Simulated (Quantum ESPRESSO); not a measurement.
```xyz
3
Lattice="-2.660 0.000 2.660 0.000 2.660 2.660 -2.660 2.660 0.000" Properties=species:S:1:pos:R:3 pbc="T T T" subject="CaF2 (Fluorite): third-order response" method="DFT LDA, scalar-relativistic, plane waves, PseudoDojo norm-conserving pseudopotentials" program="Quantum ESPRESSO 8.0 development, patched" settings_of_one_run="cutoff 84 Ry, 8×8×8 k-mesh, fixed occupations, response threshold 1.00e-18, field response on, Raman on, q point (0, 0, 0)" notes="These are harmonic frequencies at zero temperature: anharmonic shifts and linewidths and thermal expansion are left out." space_group_after_relaxation="Fm-3m" volume_per_atom="12.6 Å³" gap_on_the_k_mesh="7.43 eV" highest_optical_zone_centre_mode_no_lo_to_term="339.6 cm⁻¹" lowest_optical_zone_centre_mode="278.8 cm⁻¹" highest_mode_moved_by_the_lo_to_term="488.4 cm⁻¹" mean_high_frequency_dielectric_constant="2.36" largest_born_charge_in_size_third_of_the_trace="2.38 e" mean_static_dielectric_constant="7.26" imaginary_optical_modes_at_the_zone_centre_no_q_mesh_in_this_session="none"
Ca    0.000    0.000    0.000
F    -3.990    3.990    3.990
F    -1.330    1.330    1.330
```

Measured cost of this study's runs, whether or not they are used above (LDA, CaF2, 3 atoms), on shared hosts:

| program | run | k-mesh | cutoff | hardware | runs | wall time |
| --- | --- | --- | --- | --- | --- | --- |
| Quantum ESPRESSO's pw.x | SCF | 6×6×6 | 84 Ry | 4 MPI ranks of Arm Neoverse V2 | 1 | 4.3 s |
| Quantum ESPRESSO's pw.x | cell relaxation | 6×6×6 | 101 Ry | 4 MPI ranks of Arm Neoverse V2 | 1 | 28 s |
| Quantum ESPRESSO's pw.x | SCF | 8×8×8 | 84 Ry | 4 MPI ranks of Arm Neoverse V2 | 1 | 11 s |
| Quantum ESPRESSO's ph.x | phonons by linear response | 8×8×8 | 84 Ry | 4 MPI ranks of Arm Neoverse V2 | 1 | 9 min |
| Quantum ESPRESSO's dynmat.x | zone-centre modes, IR and Raman | 8×8×8 | 84 Ry | 1 thread of Arm Neoverse V2 | 3 | 0.45 to 0.5 s each |
| Quantum ESPRESSO's dynmat.x | zone-centre modes, IR and Raman (altered settings) | 8×8×8 | 84 Ry | 1 thread of Arm Neoverse V2 | 1 | 0.45 s |

Each time is that of one step. Some steps read the files of earlier runs, which need not all be listed here.

[Host names and launcher messages were left out of these logs when they were recorded.]

[Logs are printed without paths, hosts, clocks, repeated set-up lines and the standing remarks that a program may print on its own settings, such as how far it seeks lower states.]

[Hosts, paths, dates, database ids (printed as entryN), source tags and the programs' standing remarks are cut or masked in the printed files.]
